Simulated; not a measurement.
# The ZnSe/CdS superlattice along [001]: levels across the interface, part 4 of 4

Aim: core levels and layer-resolved states across the ZnSe/CdS superlattice along [001]. Spin–orbit coupling is left out of the bands throughout.

DFT, LDA, plane-wave PAW, default files, scalar-relativistic.

So far, gap on the k-mesh (eV): step 3 (layer-resolved bands, DOS and potential) 0.894.

### 5. An end member: CdS

System of this step: CdS. It takes space group I-4m2 (No. 119, tetragonal). Conventional cell: a = 4.008 Å, b = 4.008 Å, c = 6.015 Å, α = 90.00°, β = 90.00°, γ = 90.00°. Nearest to Cd lie 4 S at 2.51 Å. Nearest to S lie 4 Cd at 2.51 Å. Farther neighbours and most contacts between anions are not listed.

The pure end member fixes one end of the scale.

Input file input.yaml:

```yaml
crystal:
  lattice:
    - [4.0075983931, 0.0, 0.0]
    - [0.0, 4.0075983931, 0.0]
    - [0.0, 0.0, 6.01494]
  atoms:
    - { symbol: Cd, position: [0.0, 0.0, 0.0] }
    - { symbol: S, position: [0.5, 0.0, 0.25] }
    - { symbol: Cd, position: [0.5, 0.5, 0.5] }
    - { symbol: S, position: [0.0, 0.5, 0.75] }
kpoints:
  mp_grid: { grid: [8, 8, 6] }
scf:
  occupations: { method: fermi_dirac, width: 0.02 }
  n_extra_bands: 8
hamiltonian:
  xc: lda
  pseudopotentials: { kind: paw }
output:
  forces: true
  stress: true
  write_potential: true
  volumetric_format: []
  dos:
    projected: true
    de: 0.05
    e_range: [-30, 12]
    nscf_kmesh: { grid: [12, 12, 8] }
```

Run with:

```sh
> dft run input.yaml --threads 4 --pin off --max-ram 10240MiB --backend cpu --events-out ev --progress --plain --runs-dir out
```

Numbers of over 12 decimals in the logs are rounded to 6 here.

What it wrote:

```text
[...]
Crystal: 4 atoms, lattice volume = 96.605 Å³
Basis set: ecut = 420 eV, 1853 PW (Γ)
Bands: 34, of which v1, the nominal top of the filled ones, is band 26 counted from 1 (25 counted from 0)
Symmetry: 16 space group operations
[...]
k-points: 60 of 384 (time reversal used)
[...]
SCF iter   1: F=—  HF=-17977.291930 eV  |F-HF|=—  |Δ(HF+E_count)|=         —  Δρ=8.45e-3  dr2=6.67e-2  ethr=1.77e-3  ⟨swp⟩=6.3  Hψ=8592  notcnv=0
[...]
SCF iter   7: F=-17977.270143 eV  HF=-17977.270143 eV  |F-HF|=1.52e-9  |Δ(HF+E_count)|=   1.01e-7  Δρ=2.34e-6  dr2=4.78e-9  ethr=1.92e-10  ⟨swp⟩=11.7  Hψ=12458  notcnv=0
SCF 1 converged in 7 iterations: F = -17977.270143 eV  dr2 = 4.78e-9
[...]
SCF converged after 7 iterations
Free energy (F): -17977.270143 eV
[...]
Internal energy: -17977.270143 eV  (E = F + TS)
E sigma→0 (E₀):  -17977.270143 eV
Fermi energy:    7.510454 eV
[...]
--- Stress (GPa, compression-positive) ---
       -0.467406       0.000000      -0.000000
        0.000000      -0.467406       0.000000
       -0.000000       0.000000      -1.918208
  P = ⅓ Tr σ = -0.9510 GPa (-9.510 kbar)
--- Band table (eV; the first three rows and the last of 60) ---
  k-point 0: bands = [... 22 lower, 5.1740, 6.8671, 7.0777, 7.0777, 7.9242, 10.4528, 11.5361, 13.3531, ... 4 higher]
  k-point 1: bands = [... 22 lower, 5.2833, 6.2426, 6.9193, 6.9193, 8.5808, 10.5225, 11.5546, 13.0459, ... 4 higher]
  k-point 2: bands = [... 22 lower, 5.5900, 5.5900, 6.5209, 6.5209, 9.5542, 10.6368, 11.5901, 12.4105, ... 4 higher]
  k-point 59: bands = [... 22 lower, 4.6003, 4.6003, 4.6393, 4.6393, 12.0878, 12.0878, 12.2002, 12.2002, ... 4 higher]
```

Wall time 13 s (4 threads of Arm Neoverse V2, shared host); peak memory 0.5 GiB; 51 s of CPU time.

Numbers from this step:

* free energy: -17977.2701 eV
* Fermi energy: 7.510 eV
* pressure: -0.9510 GPa
* gap on the k-mesh: 0.8466 eV
* share of occupied states in no projected shell: 0.0114 of the occupied states in the window

Maxima picked by a test of local sharpness, so broad peaks and shoulders can be missing; peaks within 0.45 eV of a curve's cut are left out. Valence peaks, by row:

| photon energy (eV) | binding energy (eV) | height (% of the maximum within 13 eV) | main shell | its share (%) |
| --- | --- | --- | --- | --- |
| 21.2 | 7.565 | 100 | Cd 4d | 95.51 |
| 21.2 | 4.115 | 16.83 | S 3p | 84.7 |
| 21.2 | 1.415 | 33.93 | S 3p | 91.92 |
| 150 | 12.11 | 26.74 | S 3s | 89.5 |
| 150 | 7.565 | 100 | Cd 4d | 91.24 |
| 150 | 4.115 | 28.28 | S 3p | 81.28 |
| 150 | 1.465 | 53.48 | S 3p | 94.04 |
| 1487 | 12.11 | 8.174 | S 3s | 68.33 |
| 1487 | 7.515 | 100 | Cd 4d | 99.17 |
| 1487 | 4.165 | 4.989 | Cd 4d | 51.94 |
| 5415 | 12.11 | 17.35 | S 3s | 80.3 |
| 5415 | 7.515 | 100 | Cd 4d | 98.37 |
| 5415 | 4.115 | 8.275 | Cd 5s | 47.89 |
| 5950 | 12.11 | 18.72 | S 3s | 80.9 |
| 5950 | 7.515 | 100 | Cd 4d | 98.23 |
| 5950 | 4.115 | 8.93 | Cd 5s | 51.07 |

From the valence-band maximum. Table of planar mean, electrostatic potential by z:

| z (Å) | planar mean, electrostatic potential (eV) |
| --- | --- |
| 0.00 | -2.18 |
| 0.13 | -2.06 |
| 0.27 | -1.73 |
| 0.53 | -0.905 |
| 0.67 | -0.618 |
| 0.80 | -0.615 |
| 0.94 | -0.898 |
| 1.07 | -1.32 |
| 1.34 | -1.87 |
| 1.47 | -1.94 |
| 1.60 | -1.92 |
| 1.74 | -1.80 |
| 1.87 | -1.52 |
| 2.00 | -1.10 |
| 2.27 | -0.576 |
| 2.41 | -0.735 |
| 2.54 | -1.11 |
| 2.67 | -1.53 |
| 2.81 | -1.92 |
| 3.07 | -2.15 |
| 3.21 | -1.92 |
| 3.34 | -1.53 |
| 3.48 | -1.11 |
| 3.61 | -0.735 |
| 3.88 | -0.728 |
| 4.01 | -1.10 |
| 4.14 | -1.52 |
| 4.28 | -1.80 |
| 4.41 | -1.92 |
| 4.54 | -1.94 |
| 4.81 | -1.68 |
| 4.95 | -1.32 |
| 5.08 | -0.898 |
| 5.21 | -0.615 |
| 5.35 | -0.618 |
| 5.61 | -1.32 |
| 5.75 | -1.73 |
| 5.88 | -2.06 |

The spectra weight each projected shell by its atomic cross section (Dirac–Hartree–Slater) and angular factor, for unpolarised light with the analyser at 54.7° from the beam. Broadening, on top of any smearing of the DOS itself: a Gaussian of 0.45 eV and a Lorentzian of 0.1 eV plus 0.08 times the binding energy (full widths), Fermi edge at 20 K. Curves are cut 10 eV under the photon energy, above any shell that the free atom's threshold puts out of reach, or at the lower edge of the window: 11 eV at 21.2 eV, 14.1 eV at 150 eV, 14.1 eV at 1486.7 eV, 14.1 eV at 5414.7 eV and 14.1 eV at 5950 eV. Dipole terms alone, which is rough above 3 keV; no background, satellites or final-state effects.

Share of each shell in the spectrum's area (%), by photon energy:

| shell | 21.2 eV | 150 eV | 1486.7 eV | 5414.7 eV | 5950 eV |
| --- | --- | --- | --- | --- | --- |
| Cd 5s | 0.0 | 1.1 | 1.0 | 4.3 | 4.9 |
| Cd 4d | 62.7 | 42.7 | 88.1 | 78.2 | 76.7 |
| S 3s | 0.0 | 14.2 | 6.3 | 14.0 | 15.0 |
| S 3p | 37.0 | 41.9 | 4.5 | 3.2 | 3.1 |

### 6. What came out

**Reading.** No offset is given: the bulk runs kept a spacing along [001] that differs by 4.1 % from that of the relaxed layers, so they aren't the layers' strain state. A full set of core levels wasn't obtained in this session. At 21.2 eV the valence spectrum has its highest listed peaks within 10.8 eV at 1.3 eV (Se 4p), 1.8 eV (Se 4p), 4.7 eV (Se 4p), 6.5 eV (mixed, Zn 3d leading) and 7.8 eV (Cd 4d). At 1486.7 eV the valence spectrum has its highest listed peaks within 13 eV at 6.5 eV (Zn 3d) and 7.8 eV (Cd 4d). The shell named is the one with most of the intensity, cross sections included, not always the one with most states there. In the main run, from 1486.7 eV towards hard X-rays the Se 4s share grows by 18 points, as its cross section falls more slowly with photon energy than those of the shells it gains on. Semilocal functionals put filled localised shells such as Zn 3d too near the top of the filled states. Spin–orbit coupling is left out, which matters for the heavy atoms here.

[Logs are printed without paths, hosts, clocks, repeated set-up lines and the standing remarks that a program may print on its own settings, such as how far it seeks lower states.]

[Hosts, paths, dates, database ids (printed as entryN), source tags and the programs' standing remarks are cut or masked in the printed files.]

[Maps of the electrostatic potential energy from the program leave out the sawtooth potential of an applied field or a dipole correction, so their vacuum need not be flat; work functions include it.]
